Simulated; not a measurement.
# Bands by layer and vacuum level of the (110) face of bcc Cs (4-atom slab), part 3 of 3

How far below the vacuum do the levels of the (110) face of bcc Cs (4-atom slab) lie, and where along the normal do they sit?

DFT, r2SCAN, plane-wave PAW, default files, scalar-relativistic.

So far. Step 2 (The crystal that the slab is cut from): At the Fermi level the DOS is 1.24 states/eV a cell. Step 4 (Layer-resolved bands, DOS and potential): The largest force component on a free atom is 0.002 eV/Å, so the atoms are at rest for these settings too. At the Fermi level the DOS is 4.73 states/eV a cell.

### 6. Before relaxation

This step: DFT, r2SCAN, plane-wave PAW, default files, scalar-relativistic.

The unrelaxed cell shows how much of the result comes from relaxation.

Contents of input.yaml:

```yaml
crystal:
  lattice:
    - [5.2541761248, 0.0, 0.0]
    - [-7.0055681663, 4.9536847565, 0.0]
    - [0.0, 0.0, 26.8700505244]
  atoms:
    - { symbol: Cs, position: [0.0, 0.0, 0.739486906] }
    - { symbol: Cs, position: [0.0, 0.5, 0.579828969] }
    - { symbol: Cs, position: [0.0, 0.0, 0.420171031] }
    - { symbol: Cs, position: [0.0, 0.5, 0.260513094] }
kpoints:
  mp_grid: { grid: [12, 12, 1] }
scf:
  occupations: { method: fermi_dirac, width: 0.05 }
  n_extra_bands: 8
hamiltonian:
  xc: r2scan
  pseudopotentials: { kind: paw }
output:
  forces: true
  write_potential: true
  volumetric_format: []
  efg: { contact_densities: true }
  dos:
    projected: true
    de: 0.05
    e_range: [-30, 12]
    method: { smearing: { sigma: 0.15, scheme: gaussian } }
  eigenstates:
    kpoints:
      - [0.5, 0.0, 0.0]
      - [0.45833333, 0.0, 0.0]
      - [0.41666667, 0.0, 0.0]
      - [0.375, 0.0, 0.0]
      - [0.33333333, 0.0, 0.0]
      - [0.29166667, 0.0, 0.0]
      # [... 32 more points ...]
      - [0.05, 0.05, 0.0]
      - [0.025, 0.025, 0.0]
    e_range: [-8.0, 4.0]
    unfold:
      supercell_matrix: [[1, 0, 0], [0, 1, 0], [0, 0, 1]]
      layers:
        axis: 3
        edges: [0.111648, 0.340342, 0.460086, 0.539914, 0.659658, 0.888352]
```

On the command line:

```
dft run input.yaml --threads 2 --pin off --max-ram 4096MiB --backend cpu --events-out ev --progress --plain --runs-dir out
```

The job ended after 1.9 min (2 threads of Arm Neoverse V2, shared host; peak memory 3.4 GiB; 3.7 min of CPU time).

Numbers from this step:

```
free energy                                    : -22743.4586 eV
energy at zero smearing                        : -22743.4388 eV
smearing term TS                               : 0.03965 eV
Fermi energy                                   : 0.8943 eV
share of occupied states in no projected shell : 0.005 of the occupied states in the window
DOS at the Fermi level                         : 4.796 states/eV/cell
work function, upper face                      : 2.057 eV
work function, lower face                      : 2.057 eV
```

A(k,E), total over k along the path and E. Zero: Fermi level.

Ten even steps from '_' (0.0 eV⁻¹) to '@' (11.7 eV⁻¹), each cell a mean:
```
__..==%%**::......::==========----==**++++**--::....::--====
@@@@@@--::::::--::::::==----++==----++++==::..::----::::----
--::::......________..::----::....::::++--....________....--
______::..............--==--::....::::__::..............::==
________::....____::::..____..::::..______::::..____....::__
________..::..........____________________..::........::____
__________..::..::..________________________..::..::::______
____________......______________________________....________
____________________________________________________________
____________________________________________________________
____________________________________________________________
____________________________________________________________
____________________________________________________________
____________________________________________________________
____________________________________________________________
____________________________________________________________
____________________________________________________________
____________________________________________________________
____________________________________________________________
____________________________________________________________
____________________________________________________________
____________________________________________________________
```
Columns: k along the path (Å⁻¹) from 0 to 3.9 (not evenly spaced); rows upwards: E (eV) from -7.7 to 1.29.

Peaks of A(k,E) at the labelled points: for each region the eleven nearest the zero at most, each over 6 % of that point's highest, and the highest may be left out; weight and spread sum the levels within three half widths or 0.3 eV, so near peaks share levels. Peaks of the spectral function, the first 40 of 60 rows:

```
point  weight on  E (eV)  A (1/eV)  weight near the peak  rms spread of levels (eV)
(½,0)      total    0.18     6.867                     2                       0.13
(½,0)      total    0.44     8.131                     6                      0.175
(½,0)      total    0.66     23.47                     6                      0.099
(½,0)        top    0.18     1.197                 0.555                      0.119
(½,0)        top    0.44     2.818                 1.424                      0.158
(½,0)        top    0.66     5.224                 1.353                      0.105
(½,0)     middle    0.18     1.171                 0.189                      0.062
(½,0)     middle    0.64     2.791                 0.831                      0.079
(½,0)     middle    0.78     2.635                 0.819                      0.074
    Γ      total    -1.7      6.55                     1                          0
    Γ      total   -1.38     6.525                     1                          0
    Γ      total   -0.86     6.277                     1                          0
    Γ      total   -0.28     6.471                     1                          0
    Γ      total    0.64     6.709                     2                      0.124
    Γ      total    0.88     6.664                     2                      0.124
    Γ        top    -1.7     1.101                 0.163                          0
    Γ        top   -1.38     2.268                 0.353                          0
    Γ        top   -0.86     1.986                 0.318                          0
    Γ        top   -0.28     1.295                 0.198                          0
    Γ        top    0.64     2.044                 0.647                      0.123
    Γ        top    0.88     2.261                 0.647                      0.123
    Γ     middle    -1.7     1.293                 0.202                          0
    Γ     middle   -1.38     0.092                 0.008                          0
    Γ     middle   -0.86      1.09                 0.176                          0
    Γ     middle   -0.28      0.28                 0.042                          0
    Γ     middle    0.64     0.605                 0.128                      0.111
    Γ     middle    0.88     0.267                 0.128                      0.111
(0,½)      total    0.04     14.23                     4                      0.071
(0,½)      total    0.18     14.29                     4                      0.071
(0,½)      total    0.84      13.5                     4                      0.117
(0,½)      total    1.08     13.25                     4                      0.117
(0,½)        top    0.04      2.06                 0.906                      0.063
(0,½)        top    0.18     4.416                 0.906                      0.063
(0,½)        top    0.84     4.498                  1.32                      0.117
(0,½)        top    1.08     4.293                  1.32                      0.117
(0,½)     middle    0.04     3.385                 0.544                      0.024
(0,½)     middle    0.84     2.094                 0.543                      0.115
(0,½)     middle    1.08     1.504                 0.543                      0.115
(½,½)      total    0.04     14.23                     4                      0.071
(½,½)      total    0.18     14.29                     4                      0.071
```

The DOS has structure finer than the step of the table below, so its rows give means over 2 eV, whole bins alone (the curve runs from -26.9 to 1.07 eV). Peaks (eV: height): total -24.8: 18.0, -11.3: 54.2, 0.9: 12.4; Cs 5p -11.3: 54.0; Cs 6s 0.2: 4.24; Cs 6p* 0.9: 11.8; Cs 5s -24.8: 17.9.

* holds the states left over by the projection beside any projected weight of its own. Table of DOS by E, zero at the Fermi level; means over each step; values in states/eV/cell:

```csv
E (eV),total,Cs 5p,Cs 6s,Cs 6p*,Cs 5s
-24,3.11,5.7e-5,0.0112,0,3.10
-22,0,0,0,0,0
-20,0,0,0,0,0
-18,0,0,0,0,0
-16,0,0,0,0,0
-14,0,0,0,0,0
-12,11.7,11.6,0.0417,5.4e-4,0
-10,0.333,0.332,8.9e-4,0,0
-8,0,0,0,0,0
-6,0,0,0,0,0
-4,0,0,0,0,0
-2,0.441,0,0.432,0.00904,0
0,5.34,0,2.76,2.58,0
```

This run's widths, added to any smearing of the DOS itself: Gaussian 0.2 eV, Lorentzian 0.05 eV plus 0.03 an eV of depth. Table of intensity by binding energy, zero at the Fermi level; values in % of the maximum within 13 eV:

```
binding energy (eV)  21.2 eV  150 eV  1486.7 eV  9251.7 eV
                 -1   0.0314  0.0721     0.0490     0.0605
                  0    0.157    1.85      0.629       1.17
                  1    0.122    1.69      0.557       1.04
                  2   0.0569   0.151     0.0937      0.122
                  3   0.0684   0.116     0.0935      0.105
                  4   0.0887   0.137      0.117      0.128
                  5    0.120   0.174      0.153      0.165
                  6    0.172   0.234      0.212      0.225
                  7    0.266   0.339      0.317      0.331
                  8    0.465   0.549      0.529      0.546
                  9     1.01    1.08       1.08       1.10
                 10     3.72    3.29       3.38       3.41
                 11     87.0    50.3       55.0       55.5
                 12        -    14.6       13.8       13.7
                 13        -    2.16       2.06       2.09
                 14        -   0.904      0.826      0.862
                 15        -   0.550      0.463      0.509
                 16        -   0.421      0.315      0.373
                 17        -   0.381      0.249      0.322
                 18        -   0.397      0.224      0.319
                 19        -   0.466      0.229      0.360
                 20        -   0.612      0.269      0.460
                 21        -   0.908      0.367      0.669
                 22        -    1.58      0.605       1.15
                 23        -    3.58       1.34       2.62
                 24        -    14.7       5.53       11.0
                 25        -    67.5       23.7       46.8
                 26        -    9.93       3.45       6.79
```

From the Fermi level. The planar mean, electrostatic potential by z:

```csv
z (Å),"planar mean, electrostatic potential (eV)"
0.0,2.06
0.5,2.06
1.0,2.06
1.5,2.05
2.0,2.05
2.5,2.04
3.0,2.02
3.5,1.97
4.0,1.88
4.5,1.70
5.0,1.39
5.5,0.781
6.0,-0.825
6.5,-3.30
7.0,-4.03
7.5,-3.13
8.0,-0.495
8.5,1.18
9.0,1.67
9.5,1.53
10.0,0.689
10.5,-1.75
11.0,-3.66
11.5,-3.78
12.0,-2.18
12.5,0.463
13.0,1.44
13.5,1.66
14.0,1.28
14.5,-0.0713
15.0,-2.79
15.5,-3.90
16.0,-3.37
16.5,-0.968
17.0,1.00
17.5,1.62
18.0,1.61
18.5,0.919
19.0,-1.26
19.5,-3.53
20.0,-4.00
20.5,-2.81
21.0,-0.205
21.5,0.984
22.0,1.49
22.5,1.76
23.0,1.91
23.5,1.98
24.0,2.02
24.5,2.04
25.0,2.05
25.5,2.05
26.0,2.06
26.5,2.06
```

Spectra as before, but with a recipe of its own (widths, and in some runs the light), which changes peak heights and what is resolved: Gaussian 0.2 eV, Lorentzian 0.05 eV plus 0.03 times the binding energy, linear light, analyser at 10°, emission 30° from the normal, Fermi edge at 77 K; some photon energies differ too.

Levels are drawn here with a half width of 0.05 eV, so heights of A(k,E) don't compare between steps with other widths.

The two runs compared:

| quantity | this run | base run | difference |
| --- | --- | --- | --- |
| work function, upper face (eV) | 2.0573 | 2.064 | -0.00670 |
| work function, lower face (eV) | 2.0573 | 2.064 | -0.00670 |
| DOS at the Fermi level (states/eV/cell) | 4.7957 | 4.7333 | 0.0624 |

### 7. Another try

In this try the input is made faulty on purpose, to show what that does.

This step: DFT, r2SCAN, plane-wave PAW, default files, scalar-relativistic; changed: scf.max_iter = 75.

Contents of input.yaml:

```yaml
crystal:
  lattice:
    - [5.2541761248, 0.0, 0.0]
    - [-7.0055681663, 4.9536847565, 0.0]
    - [0.0, 0.0, 26.8700505244]
  atoms:
    - { symbol: Cs, position: [0.0, 0.0, 0.7455344485] }
    - { symbol: Cs, position: [0.0, 0.5, 0.579828969] }
    - { symbol: Cs, position: [0.0, 0.0, 0.420171031] }
    - { symbol: Cs, position: [0.0, 0.5, 0.2544655515] }
kpoints:
  mp_grid: { grid: [12, 12, 1] }
scf:
  n_extra_bands: 8
  max_iter: 75
hamiltonian:
  xc: r2scan
  pseudopotentials: { kind: paw }
output:
  forces: true
  write_potential: true
  volumetric_format: []
  dos:
    projected: true
    de: 0.05
    e_range: [-30, 12]
    method: { smearing: { sigma: 0.15, scheme: gaussian } }
```

Elapsed: 0.02 s, on 2 threads; peak memory 0.023 GiB.

The run ended with an error.

The program's message: “Error: YAML parse error: `scf.occupations.method` is required: fixed only where the cell keeps a band gap throughout the run, explicit beside scf.occupations.values (under evaluate: without them), els …”

The change that led to it: scf.occupations = null.

### 8. Summary of results

```json
{
 "work function": "2.06 eV"
}
```

**Reading.** The Fermi level of the (110) face of bcc Cs (4-atom slab) lies 2.06 eV below the vacuum. At 1486.7 eV the valence spectrum has its highest listed peak within 13 eV at 11.3 eV (Cs 5p). The shell named is the one with most of the intensity, cross sections included, not always the one with most states there. In the main run, from 1486.7 eV towards hard X-rays the Cs 5s share grows by 12 points, as its cross section falls more slowly with photon energy than those of the shells it gains on. With the starting positions, the work function stays within 0.02 eV. Small or evenly spaced maxima in the DOS and spectra can be ripples of the k-mesh or the slab's few quantum-well levels. Spin–orbit coupling is left out, which matters for the heavy atoms here. The slab's own atoms span 13.2 Å, so bulk bands appear as a few quantum-well levels, and states of the two faces can mix.

[Logs are printed without paths, hosts, clocks, repeated set-up lines and the standing remarks that a program may print on its own settings, such as how far it seeks lower states.]

[Hosts, paths, dates, database ids (printed as entryN), source tags and the programs' standing remarks are cut or masked in the printed files.]

[Maps of the electrostatic potential energy from the program leave out the sawtooth potential of an applied field or a dipole correction, so their vacuum need not be flat; work functions include it.]
